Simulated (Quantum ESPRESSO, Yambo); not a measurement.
# A GW chain in Yambo: SnTe (Fm-3m), part 3 of 3

Wanted: ground state, empty states, screening and self-energy for SnTe (Fm-3m).

Quantum ESPRESSO 7.5 and Yambo 5.3.0; PBE and many-body steps on it, plane waves. Known limits of the many-body steps: not at the basis limit; model gap, bands may invert with spin-orbit coupling; no spin-orbit coupling; coarse k mesh.

So far. Step 3 (Bands along the symmetry lines): The gap is 0.093 eV, as in the run before at this level. Step 4 (Empty states on the mesh, 4×4×4 mesh, 283 bands): On this mesh the gap is 0.093 eV.

The database entry behind the starting cell differs from later determinations by our own check (about 0.3 % short), so it need not match the best structure at ambient conditions.

### 6. Screening and self-energy, 4×4×4 mesh, 283 bands, screening to 210.9 eV

G0W0 replaces the xc potential by the self-energy, built once from these orbitals. Only a window of levels is corrected, while the sums run over the empty bands that the input names.

This step: G0W0 on PBE, plane waves, norm-conserving pseudopotentials.

gw1.in reads:

```
HF_and_locXC
gw0
dyson
ppa
em1d
rim_cut
RandQpts= 1000000
RandGvec= 1 RL
EXXRLvcs= 88 Ry
VXCRLvcs= 352 Ry
Chimod= "HARTREE"
% BndsRnXp
 1 | 283 |
%
NGsBlkXp= 15.5 Ry
% LongDrXp
 1 | 1 | 1 |
%
% GbndRnge
 1 | 283 |
%
DysSolver= "n"
ExtendOut
PPAPntXp= 27.21138 eV
% QPkrange
 3 | 3 | 22 | 25 |
 1 | 1 | 22 | 25 |
%
```

Launch:

```bash
> OMP_NUM_THREADS=1 mpirun -n 4 yambo -F gw1.in -J gw1 -C gw1 > gw1.log
```

Output:

```text
 Yambo, version 5.3.0

 [02] CORE Variables Setup
 =========================

  [... cell, symmetries and grids as in the set-up ...]

  [02.05] Energies & Occupations
  ==============================

  [X] === General ===
  [X] Electronic Temperature                        :  0.000000  0.000000 [eV K]
  [X] Bosonic    Temperature                        :  0.000000  0.000000 [eV K]
  [X] Finite Temperature mode                       : no
  [X] El. density                                   :  0.73527E+24 [cm-3]
  [X] Fermi Level                                   :  11.48335 [eV]

  [X] === Gaps and Widths ===
  [X] Conduction Band Min                           :  0.093469 [eV]
  [X] Valence Band Max                              :  0.000000 [eV]
  [X] Filled Bands                                  :  23
  [X] Empty Bands                                   :   24  283
  [X] Direct Gap                                    :  0.093469 [eV]
  [X] Direct Gap localized at k                     :  3
  [X] Indirect Gap                                  :  0.093469 [eV]
  [X] Indirect Gap between kpts                     :  3  3
  [X] Last valence band width                       :  3.754438 [eV]
  [X] 1st conduction band width                     :  3.246796 [eV]

 [03] Transferred momenta grid and indexing
 ==========================================

 IBZ Q-points                                      :   8
 BZ  Q-points                                      :   64

 K/Q-points units:
 rlu = crystal or reduced units; cc = cartesian coordinates; iku = interal k-units

 Q [1]          [rlu]:  0.000000  0.000000  0.000000
 Q [2]          [rlu]:  0.78548E-18  0.78548E-18  0.25000
 Q [3]          [rlu]: -0.15710E-17 -0.15710E-17 -0.50000
 Q [4]          [rlu]:  0.24960E-17  0.25000      0.25000
 Q [5]          [rlu]:  0.87758E-16  0.25000      0.50000
 Q [6]          [rlu]: -0.15710E-17  0.25000     -0.25000
 Q [7]          [rlu]: -0.49919E-17 -0.50000     -0.50000
 Q [8]          [rlu]:  0.250000 -0.500000 -0.250000

 [04] Coloumb potential Random Integration (RIM)
 ===============================================

  [04.01] RIM initialization
  ==========================

  * Diagonal components only detected *

  8 x (sBL volume)        :  0.073441 [a.u.]
  sBZ random points       :  1000000
  Points outside the sBZ  :   7987327
  RL volume               :  0.587530 [a.u.]
  Integrated volume       :  0.588462 [a.u.]

  [04.02] RIM integrals
  =====================

  Gamma point sphere radius             :  0.075962 [a.u.]
  Points outside the sphere             :   799513
  [Int_sBZ(q=0) 1/q^2]*(Vol_sBZ)^(-1/3) =:  7.764325
                                 should be <:  7.795600

  Summary of Coulomb integrals for non-metallic bands |Q|[au] RIM/Bare

  Q [1] 0.100000E-4 0.995988 * Q [2] 0.228467 1.065884
  Q [4] 0.263811 1.064776 * Q [6] 0.373085 1.027759
  Q [5] 0.437481 1.020378 * Q [3] 0.456934 1.018308
  Q [7] 0.527622 1.014848 * Q [8] 0.589900 1.011804

 [05] Dipoles
 ============

  [05.01] Setup: observables and procedures
  =========================================

 [06] Dynamic Dielectric Matrix (PPA)
 ====================================

 [WR./gw1//ndb.pp]---------------------------------------------------------------
  Brillouin Zone Q/K grids (IBZ/BZ)                :    8   64    8   64
  RL vectors                                       :   7119 [WF]
  Coulomb cutoff potential                         : none
  Electronic Temperature                           :  0.000000 [K]
  Bosonic    Temperature                           :  0.000000 [K]
  PPA    diel. fun.  energies                      : Perdew, Burke & Ernzerhof(X)+Perdew, Burke & Ernzerhof(C)
  wavefunctions                                    : Perdew, Burke & Ernzerhof(X)+Perdew, Burke & Ernzerhof(C)
  Global Gauge                                     : length
  X matrix size                                    :   531
  X band range                                     :    1  283
  X e/h energy range                               : -1.000000 -1.000000 [eV]
  X Time ordering                                  : R
  X Hxc Kernel                                     : HARTREE
  X Drude frequency                                :  0.000000  0.000000
  X poles                                          :  100.0000 [o/o]
  RL vectors in the sum                            :   7119
  [r,Vnl] included                                 : yes
  Field direction                                  :  0.577350E-5  0.577350E-5  0.577350E-5
  BZ energy Double Grid                            : no
  BZ energy DbGd points                            : 0
  BZ Q point size factor                           : -1.000000
  X Optical Averaged directions                    : none

 [07] Local Exchange-Correlation + Non-Local Fock
 ================================================

 [VXC] Plane waves :   47183
 [EXS] Plane waves :   5985

 QP @ state[ 1 ] K range:  1  1
 QP @ state[ 1 ] b range:  22  25
 QP @ state[ 2 ] K range:  3  3
 QP @ state[ 2 ] b range:  22  25

 [xc] Functional : Perdew, Burke & Ernzerhof(X)+Perdew, Burke & Ernzerhof(C)
 [xc] LIBXC used to calculate xc functional
  PP Number of Atomic Species                      :  2
  NLCC RL compoments                               :   47183
  PP Number of Atomic Species                      :  2
  NLCC RL compoments                               :   47183

 [xc] E_xc :  -38.22814 [Ha]
      E_xc :  -76.45627 [Ry]

  Local XC kind (lXC) : Perdew, Burke & Ernzerhof(X)+Perdew, Burke & Ernzerhof(C)
  Non-Local XC kind (nlXC) : Hartree-Fock

  Corrections @ K [1] :  [eV]
 <22|nlXC|22> = -14.29187 -0.41001E-17 <22|lXC|22> = -12.44775  0.18882E-15
 <23|nlXC|23> = -14.29172 -0.52368E-17 <23|lXC|23> = -12.44775 -0.23603E-16
 <24|nlXC|24> = -7.136645 -0.56438E-17 <24|lXC|24> = -11.81318  0.37764E-15
 <25|nlXC|25> = -7.135991  0.14640E-17 <25|lXC|25> = -11.81318  0.56096E-19

  Corrections @ K [3] :  [eV]
 <22|nlXC|22> = -14.32848 -0.11486E-16 <22|lXC|22> = -12.65401  0.23601E-16
 <23|nlXC|23> = -9.801041  0.45034E-17 <23|lXC|23> = -10.69261  0.47202E-16
 <24|nlXC|24> = -10.79424  0.64450E-17 <24|lXC|24> = -13.05654  0.10619E-15
 <25|nlXC|25> = -7.843428 -0.84669E-18 <25|lXC|25> = -10.89101 -0.59019E-16

 [08] Dyson equation: Newton solver
 ==================================

  [08.01] G0W0 (W PPA)
  ====================

  [  GW  ] Bands range     :    1  283
  [GW/PPA] G damping       :  0.100000 [eV]

  QP @ state[ 1 ] K range:  1  1
  QP @ state[ 1 ] b range:  22  25
  QP @ state[ 2 ] K range:  3  3
  QP @ state[ 2 ] b range:  22  25

   Sc/G bands                                       :    1  283
   Sc/G damping                                     :  0.100000 ev
   Sc bands terminator                              : no
   Sx RL components                                 :   5985

   QP @ state[ 1 ] K range                          :  1  1
   QP @ state[ 1 ] b range                          :  22  25
   QP @ state[ 2 ] K range                          :  3  3
   QP @ state[ 2 ] b range                          :  22  25
   GF energies kind                                 : Perdew, Burke & Ernzerhof(X)+Perdew, Burke & Ernzerhof(C)
   GF WF`s kind                                     : Perdew, Burke & Ernzerhof(X)+Perdew, Burke & Ernzerhof(C)
   Xs energies kind                                 : Perdew, Burke & Ernzerhof(X)+Perdew, Burke & Ernzerhof(C)
   Xs WF`s kind                                     : Perdew, Burke & Ernzerhof(X)+Perdew, Burke & Ernzerhof(C)

 [11] Game Over & Game summary
```

Numbers from this step:

- G0W0 gap on the points computed: 0.1146 eV
- starting gap on the mesh: 0.09347 eV
- k of the valence top: 0, 0, -0.5
- k of the conduction bottom: 0, 0, -0.5
- least direct G0W0 gap on the computed points: 0.1146 eV
- Z at the valence top: 0.7911
- Z at the conduction bottom: 0.7850

The gap on the mesh goes from 0.09 eV to 0.11 eV, a correction of +0.02 eV.

Limits: finite bands, cutoff and mesh; model gap, bands may invert with spin-orbit coupling; no spin-orbit coupling; coarse k mesh. v1 is the top filled band, c1 the lowest empty one. The levels before and after the correction (eV, zero at the valence-band top of each column):

|  | conduction bottom | valence top |
| --- | --- | --- |
| Kohn-Sham | 0.09 | 0.00 |
| G0W0 | 0.11 | 0.00 |

|  | level | energy (eV) |
| --- | --- | --- |
| Kohn-Sham | (0 0 -0.5) v2 | -1.821 |
| Kohn-Sham | (0 0 -0.5) v1 | 0.000 |
| Kohn-Sham | (0 0 -0.5) c1 | 0.093 |
| Kohn-Sham | (0 0 -0.5) c2 | 0.357 |
| G0W0 | (0 0 -0.5) v2 | -2.034 |
| G0W0 | (0 0 -0.5) v1 | 0.000 |
| G0W0 | (0 0 -0.5) c1 | 0.115 |
| G0W0 | (0 0 -0.5) c2 | 0.332 |

### 7. Where the time went

Times are wall times on the hardware named with each run, good to a factor of about two.

| step | time | memory (GiB) |
| --- | --- | --- |
| ground state | 14 s | 0.36 |
| bands along the symmetry lines | 8.8 s | 0.29 |
| empty states on the mesh | 44 s | 0.8 |

### 8. Summary of results

* PBE gap: 0.09 eV, direct
* G0W0 gap on the mesh: 0.11 eV
* GW settings: 4×4×4 mesh, 283 bands, screening to 210.9 eV, Godby-Needs plasmon pole
* known limits: not at the basis limit; model gap, bands may invert with spin-orbit coupling; no spin-orbit coupling; coarse k mesh

In words: G0W0 moves the gap on the mesh from 0.09 eV to 0.11 eV (+0.02 eV), with Z of 0.79 and 0.78 at the edges. Only 2 of the mesh's irreducible points were corrected, so a valley elsewhere could overtake. The dearest step here is «screening and self-energy». Bands and cutoff are finite, so the gap is not at the basis limit. The miss can reach some tenths of an eV and take either sign; the mesh is an error of its own. In the G0W0 run levels were corrected at 2 k points alone, so a gap called «on the mesh» is the least over those, and an edge elsewhere would be missed. The 4×4×4 mesh is coarse for this cell, which bears on the long-range parts of exchange and screening. With atoms this heavy and so narrow a gap, spin-orbit coupling can invert the bands. These scalar-relativistic gaps are then model values, not to be set against experiment, and a spin-orbit change taken from DFT can't simply be added.

[Paths, hosts, dates, memory and timing lines, banners, echoed tables and standing remarks are left out of the program output.]

[Logs are printed without paths, hosts, clocks, repeated set-up lines and the standing remarks that a program may print on its own settings, such as how far it seeks lower states.]

[Runs of the session that timed out or met a known fault of the program may be left out.]

[Hosts, paths, dates, database ids (printed as entryN), source tags and the programs' standing remarks are cut or masked in the printed files.]
